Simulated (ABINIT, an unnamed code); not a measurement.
# CaC2 (C2/m): G0W0 on several meshes in ABINIT

How does the mesh move the gap of CaC2 (C2/m)?

Main program and level: ABINIT 10.8.3; LDA and many-body steps on it, plane waves.

This is a report of a sequence of runs, with most program output left out.

### 1. Starting point

The structure is monoclinic, space group C2/m (No. 12). Conventional cell: a = 7.158 Å, b = 3.831 Å, c = 7.416 Å, α = 90.00°, β = 106.97°, γ = 90.00°. Nearest to Ca lie 9 C at 2.57 to 2.92 Å. Nearest to C lie 1 C at 1.25 Å and 4 Ca at 2.61 to 2.77 Å. C has 1 C at 1.25 Å and 5 Ca at 2.57 to 2.92 Å nearest. Farther neighbours are not listed.

The cell and positions are those that the Materials Project relaxed with its own functionals (PBE, PBE+U or r2SCAN), kept fixed.

### 2. Empty states on the mesh, 4×4×2 mesh, 338 bands

This step: ABINIT 10.8.3; DFT, LDA, plane waves, norm-conserving pseudopotentials.

The sums over transitions need many empty states on a uniform mesh; this step solves for them.

Input file run.abi:

```
acell 3*1.0 Angstrom
rprim 
  3.578898933300 -1.915293625000 -0.000000000000
  3.578898933300 1.915293625000 0.000000000000
  -2.164249283300 0.000000000000 7.092929654600
ntypat 2
znucl 20 6
natom 6
typat 1 1 2 2 2 2
xred 
  0.797409330000 0.797409330000 0.753510350000
  0.202590670000 0.202590670000 0.246489650000
  0.079222430000 0.079222430000 0.564307530000
  0.920777570000 0.920777570000 0.435692470000
  0.451857890000 0.451857890000 0.058250210000
  0.548142110000 0.548142110000 0.941749790000
pp_dirpath "pseudos"
pseudos "Ca.upf, C.upf"
ecut 37
ngkpt 4 4 2
nshiftk 1
shiftk 0 0 0
kptopt 1
chksymbreak 0
iscf -2
irdden 1
istwfk *1
nband 338
nbdbuf 30
tolwfr 1e-09
nstep 60
prtvol 0
indata_prefix "in"
outdata_prefix "out"
tmpdata_prefix "tmp"
```

Launch:

```bash
$ OMP_NUM_THREADS=1 mpirun -n 4 abinit run.abi > log
```

It took 9.5 min on 4 MPI ranks of Arm Neoverse V1, shared host; peak memory 0.91 GiB.

This step gave:

- gap: 2.180 eV
- k of the valence top: 0.5, 0.5, 0.5
- k of the conduction bottom: 0.5, 0, 0.5
- least direct gap: 2.620 eV
- k points computed: 14
- lowest point of the top converged band, above the valence top: 109.7843 eV

On this mesh the gap is 2.180 eV.

The density comes from a self-consistent run that is not shown.

### 3. Screening, 4×4×2 mesh, 136 bands, screening to 141.5 eV

The RPA dielectric matrix is built and inverted for each q.

This step: RPA screening on LDA, plane waves, norm-conserving pseudopotentials.

Changes to run.abi since step 2:

```diff
@@ -24,10 +24,11 @@
 chksymbreak 0
-iscf -2
-irdden 1
 istwfk *1
-nband 338
-nbdbuf 30
-tolwfr 1e-09
-nstep 60
-prtvol 0
+occopt 1
+irdwfk 1
+optdriver 3
+nband 136
+ecuteps 5.2
+inclvkb 2
+awtr 1
+symchi 1
 indata_prefix "in"
```

It took 2.7 min on 4 MPI ranks; peak memory 2.4 GiB.

Numbers from this step:

```
ε∞ with local fields, on this mesh, along the program's q direction : 3.887
the same without local fields                                       : 4.789
plasma frequency                                                    : 22.59 eV
plane waves in the screening matrix                                 : 361
```

Local fields lower ε∞ by 19 %. On a Γ-centred mesh this coarse the value itself is usually too large, while a short band sum pulls it down.

### 4. 4×4×2

The self-energy is evaluated for the states that the input lists, and the levels follow from it, in one-shot runs by the linearised quasiparticle equation.

This step: G0W0 on LDA, plane waves, norm-conserving pseudopotentials.

Changes to run.abi since step 3:

```diff
@@ -27,8 +27,19 @@
 irdwfk 1
-optdriver 3
+optdriver 4
 nband 136
+gwcalctyp 0
+ecutsigx 37
+symsigma 1
+nkptgw 3
+kptgw 
+  0.5000000000 0.5000000000 0.5000000000
+  0.5000000000 0.0000000000 0.5000000000
+  0.0000000000 0.0000000000 0.0000000000
+bdgw 
+  17 20
+  17 20
+  17 20
 ecuteps 5.2
-inclvkb 2
-awtr 1
-symchi 1
+irdscr 1
+ppmodel 1
 indata_prefix "in"
```

Elapsed: 46 s, on 4 MPI ranks; peak memory 2.2 GiB.

Numbers from this step:

```
G0W0 gap on the points computed              : 4.171 eV
starting gap on the mesh                     : 2.180 eV
k of the valence top                         : 0.5, 0.5, 0.5
k of the conduction bottom                   : 0.5, 0, 0.5
Z at the valence top                         : 0.775
Z at the conduction bottom                   : 0.82
least direct G0W0 gap on the computed points : 4.669 eV
```

The gap on the mesh goes from 2.18 eV to 4.17 eV, a correction of +1.99 eV.

### 5. Empty states on the mesh, 6×6×4 mesh, 148 bands

This step: DFT, LDA, plane waves, norm-conserving pseudopotentials.

Changes to run.abi since step 4:

```diff
@@ -19,3 +19,3 @@
 ecut 37
-ngkpt 4 4 2
+ngkpt 6 6 4
 nshiftk 1
@@ -24,22 +24,10 @@
 chksymbreak 0
+iscf -2
+irdden 1
 istwfk *1
-occopt 1
-irdwfk 1
-optdriver 4
-nband 136
-gwcalctyp 0
-ecutsigx 37
-symsigma 1
-nkptgw 3
-kptgw 
-  0.5000000000 0.5000000000 0.5000000000
-  0.5000000000 0.0000000000 0.5000000000
-  0.0000000000 0.0000000000 0.0000000000
-bdgw 
-  17 20
-  17 20
-  17 20
-ecuteps 5.2
-irdscr 1
-ppmodel 1
+nband 148
+nbdbuf 12
+tolwfr 1e-09
+nstep 60
+prtvol 0
 indata_prefix "in"
```

It took 7.1 min on 4 MPI ranks; peak memory 1.1 GiB; 28 min of CPU time.

This step gave:

* gap: 2.113 eV
* k of the valence top: -0.3333, -0.3333, 0.25
* k of the conduction bottom: 0.5, 0, 0.5
* least direct gap: 2.620 eV
* k points computed: 47
* lowest point of the top converged band, above the valence top: 56.2604 eV

On this mesh the gap is 2.113 eV.

### 6. Screening, 6×6×4 mesh, 136 bands, screening to 141.5 eV

This step: RPA screening on LDA, plane waves, norm-conserving pseudopotentials.

Changes to run.abi since step 5:

```diff
@@ -24,10 +24,11 @@
 chksymbreak 0
-iscf -2
-irdden 1
 istwfk *1
-nband 148
-nbdbuf 12
-tolwfr 1e-09
-nstep 60
-prtvol 0
+occopt 1
+irdwfk 1
+optdriver 3
+nband 136
+ecuteps 5.2
+inclvkb 2
+awtr 1
+symchi 1
 indata_prefix "in"
```

Elapsed: 38 min, on 4 MPI ranks; peak memory 6.8 GiB; 2.5 h of CPU time.

This step gave:

- ε∞ with local fields, on this mesh, along the program's q direction: 3.861
- the same without local fields: 4.755
- plasma frequency: 22.59 eV
- plane waves in the screening matrix: 361

### 7. 6×6×4

This step: G0W0 on LDA, plane waves, norm-conserving pseudopotentials.

Changes to run.abi since step 6:

```diff
@@ -27,8 +27,19 @@
 irdwfk 1
-optdriver 3
+optdriver 4
 nband 136
+gwcalctyp 0
+ecutsigx 37
+symsigma 1
+nkptgw 3
+kptgw 
+  -0.3333333333 -0.3333333333 0.2500000000
+  0.5000000000 0.0000000000 0.5000000000
+  0.0000000000 0.0000000000 0.0000000000
+bdgw 
+  17 20
+  17 20
+  17 20
 ecuteps 5.2
-inclvkb 2
-awtr 1
-symchi 1
+irdscr 1
+ppmodel 1
 indata_prefix "in"
```

Run time: 3.2 min. Hardware: 4 MPI ranks; peak memory 6.4 GiB; 13 min of CPU time.

Numbers from this step:

```
G0W0 gap on the points computed              : 4.121 eV
starting gap on the mesh                     : 2.113 eV
k of the valence top                         : -0.3333, -0.3333, 0.25
k of the conduction bottom                   : 0.5, 0, 0.5
Z at the valence top                         : 0.773
Z at the conduction bottom                   : 0.819
least direct G0W0 gap on the computed points : 4.687 eV
```

Against G0W0 in ABINIT (4×4×2 mesh, 136 bands, screening to 141.5 eV, Godby-Needs plasmon pole), the gap moves by −0.050 eV.

### 8. Side by side

Times are wall times on 4 MPI ranks of Arm Neoverse V1, shared host, good to a factor of about two. A run's time includes the screening step that it read.

```tsv
run	mesh	bands	screening cutoff (eV)	DFT gap (eV)	gap on the mesh (eV)	direct (eV)	ε∞ used	time
4×4×2	4×4×2	136	141.5	2.180	4.171	4.669	3.89	3.5 min
6×6×4	6×6×4	136	141.5	2.113	4.121	4.687	3.86	41 min
```

### 9. What came out

```json
{
 "4×4×2": "4.171 eV",
 "6×6×4": "4.121 eV",
 "known limits": "not at the basis limit; coarse k mesh"
}
```

In words: 6×6×4: −0.050 eV against 4×4×2, −0.067 eV of it in the start. Bands and cutoff are finite, so the gap is not at the basis limit. The miss can reach some tenths of an eV and take either sign; the mesh is an error of its own. In the G0W0 runs levels were corrected at 3 k points alone, so a gap called «on the mesh» is the least over those, and an edge elsewhere would be missed. A denser mesh or path gives a starting gap of 2.11 eV: the GW mesh misses a band edge, so its gaps are not the fundamental one. The 4×4×2 mesh is coarse for this cell, which bears on the long-range parts of exchange and screening.

[Paths, hosts, dates, memory and timing lines, banners, echoed tables and standing remarks are left out of the program output.]

[Logs are printed without paths, hosts, clocks, repeated set-up lines and the standing remarks that a program may print on its own settings, such as how far it seeks lower states.]

[Runs of the session that timed out or met a known fault of the program may be left out.]

[Hosts, paths, dates, database ids (printed as entryN), source tags and the programs' standing remarks are cut or masked in the printed files.]

[G0W0 gaps are taken among the corrected bands and points alone; a level outside them can change the order at an edge.]

[Where the unnamed code stands beside ABINIT at settings called matched, ABINIT's density can come from a denser mesh and the files from another edition; pairs whose starting gaps differed by over 0.03 eV were left out, so agreement reads better than it is.]
